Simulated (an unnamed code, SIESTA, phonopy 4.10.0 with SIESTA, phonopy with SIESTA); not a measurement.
# NaCl (Fm-3m): what a setting does to phonons from forces, part 2 of 2

Aim: how the phonons of NaCl (Fm-3m) from displaced cells move with one setting.

unnamed code; DFT PBEsol, scalar-relativistic, plane waves, PAW (first level; the others are named where they enter).

So far, highest optical zone-centre mode (no LO-TO term) (cm⁻¹): step 5 (reference phonons by linear response, PBEsol) 166; step 7 (from forces to phonons, energy shift 0.001 Ry) 176; step 10 (force constants by phonopy, energy shift 0.005 Ry) 171; step 13 (from forces to phonons, energy shift 0.01 Ry) 170; step 16 (force constants by phonopy, energy shift 0.02 Ry) 143.

The database entry behind the starting cell differs from later determinations by our own check (an axis about 0.4 % short against later determinations), so it need not match the best structure at ambient conditions.

## 18. Displaced cells, energy shift 0.05 Ry

Input file forces.py:

```python
import os
import numpy as np
from ase.io import read, write
from ase.units import Rydberg
from ase.calculators.siesta import Siesta
from ase.calculators.siesta.parameters import Species
from glob import glob

def calculator(label):
    return Siesta(label='siesta', directory=label, command='mpirun -n 2 siesta < PREFIX.fdf > PREFIX.out', xc='PBEsol', basis_set='SZ',
                  energy_shift=0.05 * Rydberg, mesh_cutoff=800 * Rydberg, spin='non-polarized', pseudo_path=os.path.abspath('pseudo'), symlink_pseudos=True,
                  species=[Species(symbol=e, basis_set='SZ', pseudopotential=e + '.psml') for e in ['Na', 'Cl']],
                  fdf_arguments={'kgrid.MonkhorstPack': ['8 0 0 0.0', '0 8 0 0.0', '0 0 8 0.0'], 'SCF.DM.Tolerance': 1e-6, 'MaxSCFIterations': 200, 'SCF.MustConverge': True,
                                 'ElectronicTemperature': '0.01 eV', 'SCF.Mixer.Weight': 0.2, 'SCF.Mixer.History': 8, 'Diag.ParallelOverK': True,
                                 'Grid.CellSampling': ['0.5 0.5 0.0', '0.5 0.0 0.5', '0.0 0.5 0.5']})

forces = []
for name in sorted(glob('POSCAR-*')):
    atoms = read(name, format='vasp')
    atoms.calc = calculator(name.replace('POSCAR', 'disp'))
    forces.append(atoms.get_forces())
    print(name, 'energy', round(atoms.get_potential_energy(), 6), 'eV  largest force', round(float(abs(forces[-1]).max()), 5), 'eV/A', flush=True)
np.save('forces.npy', np.array(forces))
```

Input file POSCAR:

```
Na Cl
 1.0000000000000000
    -2.8009752047999998    0.0000000000000000    2.8009752047999998
     0.0000000000000000    2.8009752047999998    2.8009752047999998
    -2.8009752047999998    2.8009752047999998    0.0000000000000000
 Na  Cl 
   1   1
Direct
 -0.0000000000000000  0.0000000000000000 -0.0000000000000000
  0.4999999999999999  0.4999999999999999  0.4999999999999998
```

Input file displace.py:

```python
import phonopy
from phonopy.interface.calculator import read_crystal_structure, write_supercells_with_displacements

cell, info = read_crystal_structure('POSCAR', interface_mode='vasp')
ph = phonopy.Phonopy(cell, supercell_matrix=[1, 1, 1], primitive_matrix='P')
ph.generate_displacements(distance=0.02)
write_supercells_with_displacements('vasp', ph.supercell, ph.supercells_with_displacements)
ph.save('phonopy_disp.yaml')
print(len(ph.supercells_with_displacements), 'displaced supercells of', len(ph.supercell), 'atoms')
```

On the command line:

```bash
> python displace.py
> python forces.py
```

The largest force components lie between 0.010 and 0.013 eV/Å. The forces don't sum to zero: up to 0.0025 eV/Å is left over, a ripple of the grid that the frequencies inherit.

## 19. Force constants by phonopy, energy shift 0.05 Ry

Input file phonons.py:

```python
import numpy as np
import phonopy

ph = phonopy.load('phonopy_disp.yaml', produce_fc=False, is_nac=False)
f = np.load('forces.npy')
ph.forces = f - f.mean(axis=1, keepdims=True)
ph.produce_force_constants()
ph.symmetrize_force_constants()
ph.run_qpoints([[0, 0, 0]])
print('THz', np.round(ph.qpoints.frequencies[0], 3))
ph.set_irreps([0, 0, 0], degeneracy_tolerance=0.05)
ph.show_irreps()
```

On the command line:

```bash
> python phonons.py
```

The highest optical mode goes from 166 cm⁻¹ in the first run to 123 cm⁻¹ in the same cell.

## 20. Side by side: unnamed-code PBEsol and SIESTA PBEsol SZ, shift 0.05 Ry

Worked out from the results:

```yaml
root_mean_square_difference: 43.5 cm⁻¹
largest_difference: 43.5 cm⁻¹
```

Optical modes, paired by symmetry label. Frequencies side by side, by row:

```
q (reciprocal lattice)  mode  unnamed PBEsol (cm⁻¹)  SIESTA PBEsol SZ, shift 0.05 Ry (cm⁻¹)
                 0 0 0     4                 166.4                                   122.9
                 0 0 0     5                 166.4                                   122.9
                 0 0 0     6                 166.4                                   122.9
```

The largest difference on the solved modes is 43.5 cm⁻¹, 26 % of the first level's highest frequency, on a mode that goes from 166 to 123 cm⁻¹.

## 21. All levels side by side

Results are set side by side.

Optical modes at the zone centre, no LO-TO term; the CPU times of displaced-cell rows hold their relaxation where they had one. Levels:

```
                           level  volume (Å³/atom)  highest (cm⁻¹)  median (cm⁻¹)  lowest optical (cm⁻¹)  imaginary modes  CPU time (s)
                  unnamed PBEsol             21.98           166.4          166.4                  166.4                0          12.4
SIESTA PBEsol SZ, shift 0.001 Ry             21.98           176.2          176.2                  176.2                0             -
SIESTA PBEsol SZ, shift 0.005 Ry             21.98           171.2          171.2                  171.2                0             -
 SIESTA PBEsol SZ, shift 0.01 Ry             21.98           169.7          169.7                  169.7                0             -
 SIESTA PBEsol SZ, shift 0.02 Ry             21.98           143.4          143.4                  143.4                0             -
 SIESTA PBEsol SZ, shift 0.05 Ry             21.98           122.9          122.9                  122.9                0             -
```

The highest mode spans 122.9 to 176.2 cm⁻¹ over the rows.

## 22. What came out

```
space group after relaxation                                      : Fm-3m
volume per atom                                                   : 22.0 Å³
gap on the k-mesh                                                 : 5.01 eV
highest and lowest optical mode, unnamed-code PBEsol                    : 166 and 166 cm⁻¹
highest and lowest optical mode, SIESTA PBEsol SZ, shift 0.001 Ry : 176 and 176 cm⁻¹
highest and lowest optical mode, SIESTA PBEsol SZ, shift 0.005 Ry : 171 and 171 cm⁻¹
highest and lowest optical mode, SIESTA PBEsol SZ, shift 0.01 Ry  : 170 and 170 cm⁻¹
highest and lowest optical mode, SIESTA PBEsol SZ, shift 0.02 Ry  : 143 and 143 cm⁻¹
highest and lowest optical mode, SIESTA PBEsol SZ, shift 0.05 Ry  : 123 and 123 cm⁻¹
highest optical zone-centre mode (no LO-TO term) (first level)    : 166.4 cm⁻¹
```

**Reading.** No other member holds the modes within 2 cm⁻¹ of shift 0.001 Ry; the nearest moves one by 5.0 cm⁻¹, so the series doesn't show convergence. Against the linear-response reference shift 0.001 Ry misses by 5.9 % of its highest frequency (root mean square), an offset that the series doesn't resolve (program, basis, potentials); shift 0.01 Ry comes nearer, at 2.0 %. With unnamed-code PBEsol the optical modes of NaCl at the zone centre lie at 166 cm⁻¹, so it is stable at Γ. Without the LO-TO term the highest polar mode is the transverse one. No row of the table has an imaginary mode at the zone centre; other wavevectors were not solved. All members share one cell. These are harmonic frequencies at zero temperature: anharmonic shifts and linewidths and thermal expansion are left out.

[Host names and launcher messages were left out of these logs when they were recorded.]

[Logs are printed without paths, hosts, clocks, repeated set-up lines and the standing remarks that a program may print on its own settings, such as how far it seeks lower states.]

[Hosts, paths, dates, database ids (printed as entryN), source tags and the programs' standing remarks are cut or masked in the printed files.]
